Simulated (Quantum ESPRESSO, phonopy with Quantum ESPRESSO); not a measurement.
# CaO (Fm-3m): phonons against volume, part 2 of 3

Aim: how the vibrations of CaO shift with volume, and the expansion that follows.

Measurements to reproduce:
- heat capacity C_P per formula unit 42.2 J/mol/K and bulk modulus 113 GPa near room temperature (given in “High-Throughput Prediction of Finite-Temperature Properties using the Quasi-Harmonic Approximation”, 2016, arXiv:1603.06924)

Quantum ESPRESSO 7.5; DFT LDA, scalar-relativistic, plane waves, GBRV ultrasoft pseudopotentials.

So far. Step 13 (Ground state at this cell, V/V0 0.985): The run ends at a pressure of 2.07 GPa. Step 14 (Born charges and dielectric tensor): The Born charges sum to zero within 0.0011 e; the rest is removed before use. Acoustic frequencies in this log differ from zero by the error of the sum rule, which ph.x does not impose.

## 15. A displaced supercell

System of this step: CaO. It takes space group Imm2 (No. 44, orthorhombic). The conventional cell has a = 6.626 Å, b = 9.371 Å, c = 6.626 Å, α = 90.00°, β = 90.00°, γ = 90.00°. Nearest to Ca lie 6 O at 2.33 to 2.36 Å. Nearest to Ca lie 6 O at 2.34 Å. Nearest to O lie 6 Ca at 2.34 Å. Farther neighbours and most contacts between anions are not listed.

Contents of disp-00001.in:

```
&control
   calculation = 'scf'
   prefix = 'x'
   outdir = './tmp'
   pseudo_dir = './pseudo'
   tprnfor = .true.
   disk_io = 'none'
/
&system
   ibrav = 0
   nat = 16
   ntyp = 2
   ecutwfc = 45.0
   ecutrho = 270.0
   occupations = 'fixed'
   nbnd = 66
/
&electrons
   conv_thr = 1.0d-11
   mixing_beta = 0.7
   electron_maxstep = 100
/
ATOMIC_SPECIES
 Ca     40.0780  Ca.upf
 O      15.9990  O.upf
CELL_PARAMETERS angstrom
     0.000000000    4.685395364    4.685395364
     4.685395364    0.000000000    4.685395364
     4.685395364    4.685395364    0.000000000
ATOMIC_POSITIONS crystal
 Ca     0.003018344   0.000000000   0.000000000
 Ca     0.500000000   0.000000000   0.000000000
 Ca     0.000000000   0.500000000   0.000000000
 Ca     0.500000000   0.500000000   0.000000000
 Ca     0.000000000   0.000000000   0.500000000
 Ca     0.500000000   0.000000000   0.500000000
 Ca     0.000000000   0.500000000   0.500000000
 Ca     0.500000000   0.500000000   0.500000000
 O      0.250000000   0.250000000   0.250000000
 O      0.750000000   0.250000000   0.250000000
 O      0.250000000   0.750000000   0.250000000
 O      0.750000000   0.750000000   0.250000000
 O      0.250000000   0.250000000   0.750000000
 O      0.750000000   0.250000000   0.750000000
 O      0.250000000   0.750000000   0.750000000
 O      0.750000000   0.750000000   0.750000000
K_POINTS automatic
 3 3 3 0 0 0
```

Command:

```console
$ OMP_NUM_THREADS=1 mpirun -n 4 pw.x -nk 4 -in disp-00001.in > disp-00001.out
```

The job ended after 46 s (4 MPI ranks of Arm Neoverse V2, shared host).

## 16. Phonons, V/V0 0.985

This step: DFT LDA, scalar-relativistic, plane waves, GBRV ultrasoft pseudopotentials (phonopy with Quantum ESPRESSO 4.10.0 / 7.5).

The job ended after 48 s (8 threads; 6.2 min of CPU time).

Phonopy, LO-TO term from ph.x's tensors. The phonon branches at the labelled points (cm⁻¹):

```
    point  branch 1  branch 2  branch 3  branch 4  branch 5  branch 6
        Γ         0         0         0       303       303       580
  halfway       162       162       249       332       332       505
        X       205       205       322       327       327       398
  halfway       205       232       319       327       340       394
        U       204       286       305       326       372       386
jump to K       204       286       305       326       372       386
  halfway       164       192       269       308       347       524
        Γ         0         0         0       303       303       580
  halfway       146       146       248       316       316       553
        L       196       196       335       335       390       495
  halfway       206       242       330       349       356       442
        W       248       282       282       340       370       370
  halfway       227       233       314       334       342       390
        X       205       205       322       327       327       398
```

No mode is imaginary beyond numerical noise along the path. The highest zone-centre mode (no LO–TO term) moved by +3.8 % for a volume change of -1.5 %.

The time given is that of the 2 pw.x runs on displaced cells behind this step, not all of which are shown.

## 17. Ground state at this cell, V/V0 1.03

This step: DFT LDA, scalar-relativistic, plane waves, GBRV ultrasoft pseudopotentials (Quantum ESPRESSO 7.5).

System of this step: CaO. The structure is cubic, space group Fm-3m (No. 225). Conventional cell: a = 4.756 Å, b = 4.756 Å, c = 4.756 Å, α = 90.00°, β = 90.00°, γ = 90.00°. Nearest to Ca lie 6 O at 2.38 Å. Nearest to O lie 6 Ca at 2.38 Å. Farther neighbours and most contacts between anions are not listed.

Contents of scf.in:

```
&control
   calculation = 'scf'
   prefix = 'x'
   outdir = './tmp'
   pseudo_dir = './pseudo'
   tprnfor = .true.
   tstress = .true.
/
&system
   ibrav = 0
   nat = 2
   ntyp = 2
   ecutwfc = 45.0
   ecutrho = 270.0
   occupations = 'fixed'
   nbnd = 10
/
&electrons
   conv_thr = 1.0d-12
   mixing_beta = 0.7
   electron_maxstep = 100
/
ATOMIC_SPECIES
 Ca     40.0780  Ca.upf
 O      15.9990  O.upf
CELL_PARAMETERS angstrom
     0.000000000    2.377843380    2.377843380
     2.377843380    0.000000000    2.377843380
     2.377843380    2.377843380    0.000000000
ATOMIC_POSITIONS crystal
 Ca     0.000000000   0.000000000   0.000000000
 O      0.500000000   0.500000000   0.500000000
K_POINTS automatic
 8 8 8 0 0 0
```

Command:

```console
$ OMP_NUM_THREADS=1 mpirun -n 8 pw.x -nk 8 -in scf.in > scf.out
```

The job ended after 1.9 s (8 MPI ranks; 14 s of CPU time).

The run ends at a pressure of -3.54 GPa.

## 18. Zone-centre response

Contents of ph.in:

```
phonons
&inputph
   prefix = 'x'
   outdir = './tmp'
   fildyn = 'x.dyn'
   tr2_ph = 1.0d-18
   epsil = .true.
/
0.000000000 0.000000000 0.000000000
```

scf.in is that of step 17.

Command:

```console
$ OMP_NUM_THREADS=1 mpirun -n 8 ph.x -nk 8 -in ph.in > ph.out
```

Run time: 19 s. Hardware: 8 MPI ranks; 2.5 min of CPU time.

ε∞:

```
3.86 0.00 0.00
0.00 3.86 0.00
0.00 0.00 3.86
```

The Born charges sum to zero within 9.2e-4 e; the rest is removed before use. Acoustic frequencies in this log differ from zero by the error of the sum rule, which ph.x does not impose.

## 19. A displaced supercell

System of this step: CaO. The structure is orthorhombic, space group Imm2 (No. 44). Conventional cell: a = 6.726 Å, b = 9.511 Å, c = 6.726 Å, α = 90.00°, β = 90.00°, γ = 90.00°. Nearest to Ca lie 6 O at 2.36 to 2.39 Å. Nearest to Ca lie 6 O at 2.38 Å. Ca has 6 O at 2.38 Å nearest. Nearest to O lie 6 Ca at 2.38 Å. Farther neighbours and most contacts between anions are not listed.

Edit disp-00001.in of step 15 so:

```diff
@@ -26,7 +26,7 @@
 CELL_PARAMETERS angstrom
-     0.000000000    4.685395364    4.685395364
-     4.685395364    0.000000000    4.685395364
-     4.685395364    4.685395364    0.000000000
+     0.000000000    4.755686761    4.755686761
+     4.755686761    0.000000000    4.755686761
+     4.755686761    4.755686761    0.000000000
 ATOMIC_POSITIONS crystal
- Ca     0.003018344   0.000000000   0.000000000
+ Ca     0.002973732   0.000000000   0.000000000
  Ca     0.500000000   0.000000000   0.000000000
```

Command:

```console
$ OMP_NUM_THREADS=1 mpirun -n 4 pw.x -nk 4 -in disp-00001.in > disp-00001.out
```

Elapsed: 43 s, on 4 MPI ranks.

## 20. Phonons, V/V0 1.03

This step: DFT LDA, scalar-relativistic, plane waves, GBRV ultrasoft pseudopotentials (phonopy with Quantum ESPRESSO 4.10.0 / 7.5).

The job ended after 48 s (8 threads).

Phonopy, LO-TO term from ph.x's tensors. The phonon branches at the labelled points (cm⁻¹):

```
    point  branch 1  branch 2  branch 3  branch 4  branch 5  branch 6
        Γ         0         0         0       270       270       552
  halfway       160       160       223       298       298       486
        X       203       203       291       294       294       387
  halfway       201       226       290       294       308       380
        U       194       271       283       295       347       366
jump to K       194       271       283       295       347       366
  halfway       145       188       252       280       314       500
        Γ         0         0         0       270       270       552
  halfway       134       134       236       285       285       526
        L       178       178       307       307       373       471
  halfway       190       226       302       318       343       419
        W       231       268       268       316       344       344
  halfway       218       228       288       305       310       374
        X       203       203       291       294       294       387
```

No mode is imaginary beyond numerical noise along the path. The highest zone-centre mode (no LO–TO term) moved by -7.5 % for a volume change of +3.0 %.

The time given is that of the 2 pw.x runs on displaced cells behind this step, not all of which are shown.

## 21. Self-consistent run, V/V0 0.97

This step: DFT LDA, scalar-relativistic, plane waves, GBRV ultrasoft pseudopotentials (Quantum ESPRESSO 7.5).

System of this step: CaO. Symmetry: Fm-3m, No. 225, cubic system. Conventional cell: a = 4.661 Å, b = 4.661 Å, c = 4.661 Å, α = 90.00°, β = 90.00°, γ = 90.00°. Nearest to Ca lie 6 O at 2.33 Å. O has 6 Ca at 2.33 Å nearest. Farther neighbours and most contacts between anions are not listed.

Edit scf.in of step 18 so:

```diff
@@ -26,5 +26,5 @@
 CELL_PARAMETERS angstrom
-     0.000000000    2.377843380    2.377843380
-     2.377843380    0.000000000    2.377843380
-     2.377843380    2.377843380    0.000000000
+     0.000000000    2.330744935    2.330744935
+     2.330744935    0.000000000    2.330744935
+     2.330744935    2.330744935    0.000000000
 ATOMIC_POSITIONS crystal
```

Command:

```console
$ OMP_NUM_THREADS=1 mpirun -n 8 pw.x -nk 8 -in scf.in > scf.out
```

Run time: 1.8 s. Hardware: 8 MPI ranks; 14 s of CPU time.

The run ends at a pressure of 4.27 GPa.

## 22. Zone-centre response

ph.in is that of step 18.

scf.in is that of step 21.

Command:

```console
$ OMP_NUM_THREADS=1 mpirun -n 8 ph.x -nk 8 -in ph.in > ph.out
```

Run time: 19 s. Hardware: 8 MPI ranks; 2.5 min of CPU time.

The Born charges sum to zero within 0.0011 e; the rest is removed before use. Acoustic frequencies in this log differ from zero by the error of the sum rule, which ph.x does not impose.

## 23. Forces on a displaced cell

System of this step: CaO. The structure is orthorhombic, space group Imm2 (No. 44). Conventional cell: a = 6.592 Å, b = 9.323 Å, c = 6.592 Å, α = 90.00°, β = 90.00°, γ = 90.00°. Nearest to Ca lie 6 O at 2.32 to 2.34 Å. Nearest to Ca lie 6 O at 2.33 Å. Nearest to O lie 6 Ca at 2.33 Å. Farther neighbours and most contacts between anions are not listed.

Edit disp-00001.in of step 19 so:

```diff
@@ -26,7 +26,7 @@
 CELL_PARAMETERS angstrom
-     0.000000000    4.755686761    4.755686761
-     4.755686761    0.000000000    4.755686761
-     4.755686761    4.755686761    0.000000000
+     0.000000000    4.661489869    4.661489869
+     4.661489869    0.000000000    4.661489869
+     4.661489869    4.661489869    0.000000000
 ATOMIC_POSITIONS crystal
- Ca     0.002973732   0.000000000   0.000000000
+ Ca     0.003033823   0.000000000   0.000000000
  Ca     0.500000000   0.000000000   0.000000000
```

Command:

```console
$ OMP_NUM_THREADS=1 mpirun -n 4 pw.x -nk 4 -in disp-00001.in > disp-00001.out
```

Run time: 44 s. Hardware: 4 MPI ranks.

## 24. Lattice dynamics at this volume, V/V0 0.97

This step: DFT LDA, scalar-relativistic, plane waves, GBRV ultrasoft pseudopotentials (phonopy with Quantum ESPRESSO 4.10.0 / 7.5).

The job ended after 44 s (8 threads; 5.9 min of CPU time).

Phonopy, LO-TO term from ph.x's tensors. The phonon branches at the labelled points (cm⁻¹):

```
    point  branch 1  branch 2  branch 3  branch 4  branch 5  branch 6
        Γ         0         0         0       314       314       590
  halfway       163       163       258       344       344       512
        X       205       205       331       339       339       403
  halfway       206       234       326       339       351       400
        U       207       290       310       336       381       394
jump to K       207       290       310       336       381       394
  halfway       170       193       275       318       359       532
        Γ         0         0         0       314       314       590
  halfway       150       150       252       327       327       562
        L       203       203       345       345       396       504
  halfway       211       247       341       356       364       451
        W       254       286       286       349       380       380
  halfway       230       234       321       344       354       397
        X       205       205       331       339       339       403
```

No mode is imaginary beyond numerical noise along the path. The highest zone-centre mode (no LO–TO term) moved by +7.7 % for a volume change of -3.0 %.

The time given is that of the 2 pw.x runs on displaced cells behind this step, not all of which are shown.

## 25. Self-consistent run, V/V0 1.05

This step: DFT LDA, scalar-relativistic, plane waves, GBRV ultrasoft pseudopotentials (Quantum ESPRESSO 7.5).

System of this step: CaO. The structure is cubic, space group Fm-3m (No. 225). Conventional cell: a = 4.786 Å, b = 4.786 Å, c = 4.786 Å, α = 90.00°, β = 90.00°, γ = 90.00°. Nearest to Ca lie 6 O at 2.39 Å. O has 6 Ca at 2.39 Å nearest. Farther neighbours and most contacts between anions are not listed.

Edit scf.in of step 22 so:

```diff
@@ -26,5 +26,5 @@
 CELL_PARAMETERS angstrom
-     0.000000000    2.330744935    2.330744935
-     2.330744935    0.000000000    2.330744935
-     2.330744935    2.330744935    0.000000000
+     0.000000000    2.393135398    2.393135398
+     2.393135398    0.000000000    2.393135398
+     2.393135398    2.393135398    0.000000000
 ATOMIC_POSITIONS crystal
```

Command:

```console
$ OMP_NUM_THREADS=1 mpirun -n 8 pw.x -nk 8 -in scf.in > scf.out
```

The job ended after 1.9 s (8 MPI ranks).

The run ends at a pressure of -5.62 GPa.

## 26. Zone-centre response

ph.in is that of step 22.

scf.in is that of step 25.

Command:

```console
$ OMP_NUM_THREADS=1 mpirun -n 8 ph.x -nk 8 -in ph.in > ph.out
```

It took 20 s on 8 MPI ranks; 2.6 min of CPU time.

The Born charges sum to zero within 8.6e-4 e; the rest is removed before use. Acoustic frequencies in this log differ from zero by the error of the sum rule, which ph.x does not impose.

## 27. Forces on a displaced cell

System of this step: CaO. It takes space group Imm2 (No. 44, orthorhombic). Conventional cell: a = 6.769 Å, b = 9.573 Å, c = 6.769 Å, α = 90.00°, β = 90.00°, γ = 90.00°. Ca has 6 O at 2.38 to 2.41 Å nearest. Nearest to Ca lie 6 O at 2.39 Å. Ca has 6 O at 2.39 Å nearest. Nearest to O lie 6 Ca at 2.39 Å. Farther neighbours and most contacts between anions are not listed.

Edit disp-00001.in of step 23 so:

```diff
@@ -26,7 +26,7 @@
 CELL_PARAMETERS angstrom
-     0.000000000    4.661489869    4.661489869
-     4.661489869    0.000000000    4.661489869
-     4.661489869    4.661489869    0.000000000
+     0.000000000    4.786270796    4.786270796
+     4.786270796    0.000000000    4.786270796
+     4.786270796    4.786270796    0.000000000
 ATOMIC_POSITIONS crystal
- Ca     0.003033823   0.000000000   0.000000000
+ Ca     0.002954730   0.000000000   0.000000000
  Ca     0.500000000   0.000000000   0.000000000
```

Command:

```console
$ OMP_NUM_THREADS=1 mpirun -n 4 pw.x -nk 4 -in disp-00001.in > disp-00001.out
```

It took 45 s on 4 MPI ranks; 3 min of CPU time.

## 28. Lattice dynamics at this volume, V/V0 1.05

This step: DFT LDA, scalar-relativistic, plane waves, GBRV ultrasoft pseudopotentials (phonopy with Quantum ESPRESSO 4.10.0 / 7.5).

Wall time 48 s (8 threads).

Phonopy, LO-TO term from ph.x's tensors. Phonon branches along the path, in cm⁻¹:

```
    point  branch 1  branch 2  branch 3  branch 4  branch 5  branch 6
        Γ         0         0         0       256       256       541
  halfway       160       160       212       283       283       478
        X       201       201       276       280       280       383
  halfway       198       223       276       281       296       376
        U       190       263       272       283       337       359
jump to K       190       263       272       283       338       359
  halfway       137       186       245       268       299       490
        Γ         0         0         0       256       256       541
  halfway       129       129       232       272       272       515
        L       170       170       295       295       365       460
  halfway       183       218       290       304       338       410
        W       224       259       259       306       336       336
  halfway       213       224       274       293       298       370
        X       201       201       276       280       280       383
```

No mode is imaginary beyond numerical noise along the path. The highest zone-centre mode (no LO–TO term) moved by -12.4 % for a volume change of +5.0 %.

The time given is that of the 2 pw.x runs on displaced cells behind this step, not all of which are shown.

[end of part 2 of 3]

[Logs are printed without paths, hosts, clocks, repeated set-up lines and the standing remarks that a program may print on its own settings, such as how far it seeks lower states.]

[Hosts, paths, dates, database ids (printed as entryN), source tags and the programs' standing remarks are cut or masked in the printed files.]

[A step with changed settings may run another functional than the one named; its input shows which.]

[Pressures of single members of a volume series are the stress at the run's cutoff; with an incomplete basis they can lie off −dE/dV of the same runs, and they are not shown converged.]
